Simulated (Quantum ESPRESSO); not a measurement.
# Phonon transport in ZnS (F-43m) with pw.x and phono3py, part 3 of 5

Wanted: κ(T) of ZnS with its sensitivity to mesh, solver and scattering.

Measurements to reproduce:
- thermal conductivity 27 W/m/K near room temperature (given in “Combining the AFLOW GIBBS and Elastic Libraries to efficiently and robustly screen thermo-mechanical properties of solids”, 2017, arXiv:1611.05714)

Quantum ESPRESSO 7.5; DFT LDA, scalar-relativistic, plane waves, GBRV ultrasoft pseudopotentials.

So far. Step 2 (A first coarse run): The start is under -5.2 GPa at this level and looks like an insulator or semiconductor on this mesh. Step 3 (Relaxation): After the last step pw.x solved the final cell once more on a basis chosen for it, which moves the energy without moving the atoms. The relaxed cell has a = 5.292 Å (conventional setting).

The database entry behind the starting cell differs from later determinations by our own check (about 0.1 % short), so it need not match the best structure at ambient conditions.

## (4) Self-consistent run

A tight ground state at this cell gives the energy of this member; its pressure is the stress at this cutoff, which can carry an offset from the finite basis.

The input, scf.in:

```
&control
   calculation = 'scf'
   prefix = 'x'
   outdir = './tmp'
   pseudo_dir = './pseudo'
   tprnfor = .true.
   tstress = .true.
/
&system
   ibrav = 0
   nat = 2
   ntyp = 2
   ecutwfc = 45.0
   ecutrho = 270.0
   occupations = 'fixed'
   nbnd = 15
/
&electrons
   conv_thr = 1.0d-12
   mixing_beta = 0.7
   electron_maxstep = 100
/
ATOMIC_SPECIES
 Zn     65.3800  Zn.upf
 S      32.0600  S.upf
CELL_PARAMETERS angstrom
     0.000000000    2.646159995    2.646159995
     2.646159995    0.000000000    2.646159995
     2.646159995    2.646159995    0.000000000
ATOMIC_POSITIONS crystal
 Zn     0.250000000   0.250000000   0.250000000
 S      0.000000000   0.000000000   0.000000000
K_POINTS automatic
 12 12 12 0 0 0
```

On the command line:

```sh
> OMP_NUM_THREADS=1 mpirun -n 8 pw.x -nk 8 -in scf.in > scf.out
```

The program printed:

```text
[banner, memory and clock lines left out]
Program PWSCF v.7.5

     Message from routine setup:
     using ibrav=0 with symmetry is DISCOURAGED, use correct ibrav instead

     G-vector sticks info

     bravais-lattice index     =            0
     lattice parameter (alat)  =       7.0718  a.u.
     unit-cell volume          =     250.0777 (a.u.)^3
     number of atoms/cell      =            2
     number of atomic types    =            2
     number of electrons       =        26.00
     number of Kohn-Sham states=           15
     kinetic-energy cutoff     =      45.0000  Ry
     charge density cutoff     =     270.0000  Ry
     scf convergence threshold =      1.0E-12
     mixing beta               =       0.7000
     number of iterations used =            8  plain     mixing
     Exchange-correlation=  SLA  PZ   NOGX NOGC
                           (   1   1   0   0   0   0   0)

     celldm(1)=   7.071800  celldm(2)=   0.000000  celldm(3)=   0.000000
     celldm(4)=   0.000000  celldm(5)=   0.000000  celldm(6)=   0.000000

     crystal axes: (cart. coord. in units of alat)
               a(1) = (   0.000000   0.707107   0.707107 )
               a(2) = (   0.707107   0.000000   0.707107 )
               a(3) = (   0.707107   0.707107   0.000000 )

     reciprocal axes: (cart. coord. in units 2 pi/alat)
               b(1) = ( -0.707107  0.707107  0.707107 )
               b(2) = (  0.707107 -0.707107  0.707107 )
               b(3) = (  0.707107  0.707107 -0.707107 )

     PseudoPot. # 1 for Zn read from file:
     ./pseudo/Zn.upf
     Pseudo is Ultrasoft, Zval = 20.0
     Using radial grid of  943 points,  6 beta functions with:
                l(1) =   0
                l(2) =   0
                l(3) =   1
                l(4) =   1
                l(5) =   2
                l(6) =   2
     Q(r) pseudized with  8 coefficients,  rinner =    1.100   1.100   1.100
                                                       1.100   1.100

     PseudoPot. # 2 for S  read from file:
     ./pseudo/S.upf
     Pseudo is Ultrasoft + core correction, Zval =  6.0
     Using radial grid of  907 points,  6 beta functions with:
                l(1) =   0
                l(2) =   0
                l(3) =   1
                l(4) =   1
                l(5) =   2
                l(6) =   2
     Q(r) pseudized with  8 coefficients,  rinner =    1.300   1.300   1.300
                                                       1.300   1.300

     atomic species   valence    mass     pseudopotential
     Zn               20.00    65.38000     Zn( 1.00)
     S                 6.00    32.06000     S ( 1.00)

     24 Sym. Ops. (no inversion) found

   Cartesian axes

     site n.     atom                  positions (alat units)
         1        Zn     tau(   1) = (   0.3535534   0.3535534   0.3535534  )
         2        S      tau(   2) = (   0.0000000   0.0000000   0.0000000  )

     number of k points=    72
                       cart. coord. in units 2pi/alat
        k(    1) = (   0.0000000   0.0000000   0.0000000), wk =   0.0011574
        k(    2) = (   0.0589256   0.0589256  -0.0589256), wk =   0.0092593
        k(    3) = (   0.1178511   0.1178511  -0.1178511), wk =   0.0092593
        k(    4) = (   0.1767767   0.1767767  -0.1767767), wk =   0.0092593
        k(    5) = (   0.2357023   0.2357023  -0.2357023), wk =   0.0092593
        k(    6) = (   0.2946278   0.2946278  -0.2946278), wk =   0.0092593
        k(    7) = (  -0.3535534  -0.3535534   0.3535534), wk =   0.0046296
        k(    8) = (   0.1178511   0.0000000  -0.0000000), wk =   0.0069444
        k(    9) = (   0.1767767   0.0589256  -0.0589256), wk =   0.0277778
        k(   10) = (   0.2357023   0.1178511  -0.1178511), wk =   0.0277778
        k(   11) = (   0.2946278   0.1767767  -0.1767767), wk =   0.0277778
        k(   12) = (   0.3535534   0.2357023  -0.2357023), wk =   0.0277778
        k(   13) = (  -0.2946278  -0.4124790   0.4124790), wk =   0.0277778
        k(   14) = (  -0.2357023  -0.3535534   0.3535534), wk =   0.0277778
        k(   15) = (  -0.1767767  -0.2946278   0.2946278), wk =   0.0277778
        k(   16) = (  -0.1178511  -0.2357023   0.2357023), wk =   0.0277778
[...]
k(   65) = (  -0.2357023  -0.4714045   0.7071068), wk =   0.0277778
        k(   66) = (  -0.1767767  -0.4124790   0.6481812), wk =   0.0555556
        k(   67) = (  -0.1178511  -0.3535534   0.5892557), wk =   0.0277778
        k(   68) = (  -0.1178511  -0.4714045   0.7071068), wk =   0.0277778
        k(   69) = (  -0.0589256  -0.4124790   0.6481812), wk =   0.0555556
        k(   70) = (   0.0000000  -0.3535534   0.5892557), wk =   0.0277778
        k(   71) = (  -0.7071068   0.2357023   0.0000000), wk =   0.0138889
        k(   72) = (  -0.7071068   0.3535534   0.0000000), wk =   0.0069444

     Dense  grid:    18883 G-vectors     FFT dimensions: (  40,  40,  40)

     Smooth grid:    10177 G-vectors     FFT dimensions: (  32,  32,  32)

     Initial potential from superposition of free atoms

     starting charge      25.9999, renormalised to      26.0000
     Starting wfcs are   17 randomized atomic wfcs

     per-process dynamical memory:    25.2 Mb

     Self-consistent Calculation

     iteration #  1     ecut=    45.00 Ry     beta= 0.70
     Davidson diagonalization with overlap
     ethr =  1.00E-02,  avg # of iterations =  3.9

     Threshold (ethr) on eigenvalues was too large:
     Diagonalizing with lowered threshold

     Davidson diagonalization with overlap
     ethr =  3.76E-04,  avg # of iterations =  2.2

     total energy              =    -485.40801383 Ry
     estimated scf accuracy    <       0.09907285 Ry

     iteration #  2     ecut=    45.00 Ry     beta= 0.70
     Davidson diagonalization with overlap
     ethr =  3.81E-04,  avg # of iterations =  2.8

     total energy              =    -485.43086506 Ry
     estimated scf accuracy    <       0.09290940 Ry

     iteration #  3     ecut=    45.00 Ry     beta= 0.70
     Davidson diagonalization with overlap
     ethr =  3.57E-04,  avg # of iterations =  2.0

     total energy              =    -485.45049316 Ry
     estimated scf accuracy    <       0.00256259 Ry

     iteration #  4     ecut=    45.00 Ry     beta= 0.70
     Davidson diagonalization with overlap
     ethr =  9.86E-06,  avg # of iterations =  4.7

     total energy              =    -485.45124371 Ry
     estimated scf accuracy    <       0.00016860 Ry

     iteration #  5     ecut=    45.00 Ry     beta= 0.70
     Davidson diagonalization with overlap
     ethr =  6.48E-07,  avg # of iterations =  2.8

[...]
-116.9413 -71.5736 -71.5736 -71.5736  -5.1350   0.7596   0.7596   1.2285
     1.2285   1.4045   1.5794   6.4047   6.4047  10.5813  14.0938

          k = 0.1179 0.0000-0.0000 (  1271 PWs)   bands (ev):

  -116.9414 -71.5737 -71.5735 -71.5735  -6.1317   0.6183   0.6513   0.6513
     1.1840   1.1994   6.7636   7.1559   7.1559  10.1849  13.1697

          k = 0.1768 0.0589-0.0589 (  1287 PWs)   bands (ev):

  -116.9414 -71.5738 -71.5736 -71.5736  -5.9976   0.6101   0.6770   0.6790
     1.1755   1.2045   5.8714   6.9072   7.0103  10.8004  12.9804

          k = 0.2357 0.1179-0.1179 (  1283 PWs)   bands (ev):

  -116.9414 -71.5738 -71.5737 -71.5736  -5.7717   0.6253   0.7132   0.7159
     1.1734   1.2107   4.7069   6.6380   6.7822  11.1545  13.2737

          k = 0.2946 0.1768-0.1768 (  1283 PWs)   bands (ev):

  -116.9414 -71.5738 -71.5737 -71.5737  -5.4995   0.6879   0.7488   0.7627
     1.1855   1.2205   3.5575   6.4175   6.4991  11.1393  13.7531

          k = 0.3536 0.2357-0.2357 (  1274 PWs)   bands (ev):

  -116.9414 -71.5737 -71.5737 -71.5737  -5.2521   0.7423   0.7690   0.9214
     1.2169   1.2300   2.5491   6.2391   6.2915  11.0360  13.7829

          k =-0.2946-0.4125 0.4125 (  1264 PWs)   bands (ev):

  -116.9413 -71.5737 -71.5737 -71.5736  -5.1144   0.7575   0.7758   1.1583
     1.2301   1.3648   1.7788   6.0573   6.2832  10.9772  13.7558

          k =-0.2357-0.3536 0.3536 (  1273 PWs)   bands (ev):

  -116.9414 -71.5737 -71.5737 -71.5737  -5.1439   0.7592   0.7709   1.1148
     1.2161   1.2768   2.0030   5.9880   6.3936  10.9967  13.8419

          k =-0.1768-0.2946 0.2946 (  1277 PWs)   bands (ev):

  -116.9414 -71.5737 -71.5737 -71.5737  -5.3276   0.7483   0.7539   0.8450
     1.1949   1.2326   2.8651   6.0465   6.6008  11.0860  14.0257

          k =-0.1179-0.2357 0.2357 (  1285 PWs)   bands (ev):

  -116.9414 -71.5738 -71.5737 -71.5737  -5.5927   0.6826   0.7241   0.7376
     1.1796   1.2168   3.9283   6.2305   6.8622  11.1785  14.0335

          k =-0.0589-0.1768 0.1768 (  1291 PWs)   bands (ev):

[...]
k =-0.0000-0.1179 0.1179 (  1281 PWs)   bands (ev):

[...]
k = 0.2357 0.0000-0.0000 (  1303 PWs)   bands (ev):

[...]
k = 0.2946 0.0589-0.0589 (  1291 PWs)   bands (ev):

[...]
k = 0.3536 0.1179-0.1179 (  1284 PWs)   bands (ev):

[...]
k = 0.4125 0.1768-0.1768 (  1274 PWs)   bands (ev):

[...]
k =-0.2357-0.4714 0.4714 (  1270 PWs)   bands (ev):

[...]
k =-0.1768-0.4125 0.4125 (  1273 PWs)   bands (ev):

[...]
k =-0.1179-0.3536 0.3536 (  1279 PWs)   bands (ev):

[...]
k =-0.0589-0.2946 0.2946 (  1279 PWs)   bands (ev):

[...]
k = 0.0000-0.2357 0.2357 (  1293 PWs)   bands (ev):

[...]
k = 0.3536 0.0000 0.0000 (  1283 PWs)   bands (ev):

[...]
k = 0.4125 0.0589-0.0589 (  1278 PWs)   bands (ev):

[...]
k = 0.4714 0.1179-0.1179 (  1278 PWs)   bands (ev):

[...]
k =-0.1768-0.5303 0.5303 (  1271 PWs)   bands (ev):

[...]
k =-0.1179-0.4714 0.4714 (  1270 PWs)   bands (ev):

[...]
k =-0.0589-0.4125 0.4125 (  1276 PWs)   bands (ev):

[...]
k = 0.0000-0.3536 0.3536 (  1278 PWs)   bands (ev):

[...]
k = 0.4714 0.0000-0.0000 (  1267 PWs)   bands (ev):

[...]
k = 0.5303 0.0589-0.0589 (  1275 PWs)   bands (ev):

[...]
k =-0.1179-0.5893 0.5893 (  1270 PWs)   bands (ev):

[...]
k =-0.0589-0.5303 0.5303 (  1272 PWs)   bands (ev):

[...]
k = 0.5893 0.0000-0.0000 (  1266 PWs)   bands (ev):

[...]
k = 0.0000-0.5893 0.5893 (  1264 PWs)   bands (ev):

[...]
k =-0.7071 0.0000 0.0000 (  1298 PWs)   bands (ev):

[...]
k = 0.2357 0.1179 0.0000 (  1282 PWs)   bands (ev):

[...]
k = 0.2946 0.1768-0.0589 (  1283 PWs)   bands (ev):

[...]
k = 0.3536 0.2357-0.1179 (  1280 PWs)   bands (ev):

[...]
k = 0.3536 0.1179 0.0000 (  1285 PWs)   bands (ev):

[...]
k = 0.4125 0.1768-0.0589 (  1281 PWs)   bands (ev):

[...]
k = 0.0000-0.2357 0.3536 (  1284 PWs)   bands (ev):

[...]
k = 0.4714 0.1179-0.0000 (  1274 PWs)   bands (ev):

[...]
k =-0.1179-0.5893 0.7071 (  1274 PWs)   bands (ev):

[...]
k =-0.0589-0.5303 0.6482 (  1274 PWs)   bands (ev):

[...]
k =-0.0000-0.4714 0.5893 (  1268 PWs)   bands (ev):

[...]
k =-0.7071 0.1179-0.0000 (  1276 PWs)   bands (ev):

[...]
k =-0.2357-0.4714 0.7071 (  1278 PWs)   bands (ev):

  -116.9414 -71.5738 -71.5737 -71.5737  -5.0776   0.7075   0.8266   0.9512
     1.2165   1.2739   3.1043   4.6377   5.6736  12.5646  12.7549

          k =-0.1768-0.4125 0.6482 (  1270 PWs)   bands (ev):

  -116.9413 -71.5737 -71.5737 -71.5736  -4.9220   0.7579   0.8545   1.0559
     1.2102   1.4007   2.5878   4.3207   5.3815  12.6446  13.1627

          k =-0.1179-0.3536 0.5893 (  1270 PWs)   bands (ev):

  -116.9413 -71.5737 -71.5737 -71.5737  -4.8630   0.7662   0.8748   1.1247
     1.1778   1.5525   2.2725   4.2437   5.2585  12.6733  13.1532

          k =-0.1179-0.4714 0.7071 (  1263 PWs)   bands (ev):

  -116.9413 -71.5737 -71.5737 -71.5736  -4.8511   0.7061   0.9099   1.0375
     1.2278   1.4515   2.6342   4.3683   4.9134  12.1310  12.7324

          k =-0.0589-0.4125 0.6482 (  1264 PWs)   bands (ev):

  -116.9413 -71.5737 -71.5737 -71.5736  -4.7914   0.7466   0.9274   1.0942
     1.1843   1.6095   2.4030   4.1034   4.7807  12.4472  13.3832

          k = 0.0000-0.3536 0.5893 (  1260 PWs)   bands (ev):

  -116.9413 -71.5737 -71.5737 -71.5736  -4.8183   0.7643   0.9020   1.1279
     1.1603   1.5652   2.4389   4.0089   4.9954  12.6869  13.5695

          k =-0.7071 0.2357 0.0000 (  1268 PWs)   bands (ev):

  -116.9413 -71.5737 -71.5737 -71.5737  -4.7655   0.7019   0.9619   1.0554
     1.2181   1.6095   2.4088   4.4031   4.4791  11.9760  12.6803

          k =-0.7071 0.3536 0.0000 (  1256 PWs)   bands (ev):

  -116.9413 -71.5737 -71.5737 -71.5736  -4.7637   0.7601   0.9477   1.1132
     1.1488   1.6686   2.3877   4.2527   4.3557  12.8849  13.5399

     highest occupied, lowest unoccupied level (ev):     7.3798    9.5082

!    total energy              =    -485.45126877 Ry
     estimated scf accuracy    <          7.7E-13 Ry

     The total energy is the sum of the following terms:
     one-electron contribution =    -446.91333350 Ry
     hartree contribution      =     230.61813334 Ry
     xc contribution           =     -50.03230577 Ry
     ewald contribution        =    -219.12376285 Ry

     convergence has been achieved in  11 iterations

     Forces acting on atoms (cartesian axes, Ry/au):

     atom    1 type  1   force =     0.00000000    0.00000000   -0.00000000
     atom    2 type  2   force =     0.00000000   -0.00000000   -0.00000000

     Total force =     0.000000     Total SCF correction =     0.000000

     Computing stress (Cartesian axis) and pressure

          total   stress  (Ry/bohr**3)                   (kbar)     P=        0.66
   0.00000447  -0.00000000  -0.00000000            0.66       -0.00       -0.00
  -0.00000000   0.00000447  -0.00000000           -0.00        0.66       -0.00
  -0.00000000  -0.00000000   0.00000447           -0.00       -0.00        0.66

     XML data file, charge density, pseudopotentials, collected wavefunctions
```

Wall time 4.5 s (8 MPI ranks of Arm Neoverse V2, shared host).

Numbers from this step:

```
pressure : 0.066 GPa
```

On a basis chosen for the relaxed cell the pressure is 0.066 GPa, small enough for phonons.

[end of part 3 of 5]

[Logs are printed without paths, hosts, clocks, repeated set-up lines and the standing remarks that a program may print on its own settings, such as how far it seeks lower states.]

[Hosts, paths, dates, database ids (printed as entryN), source tags and the programs' standing remarks are cut or masked in the printed files.]

[A step with changed settings may run another functional than the one named; its input shows which.]

[Of the runs on displaced cells, only some may be shown.]
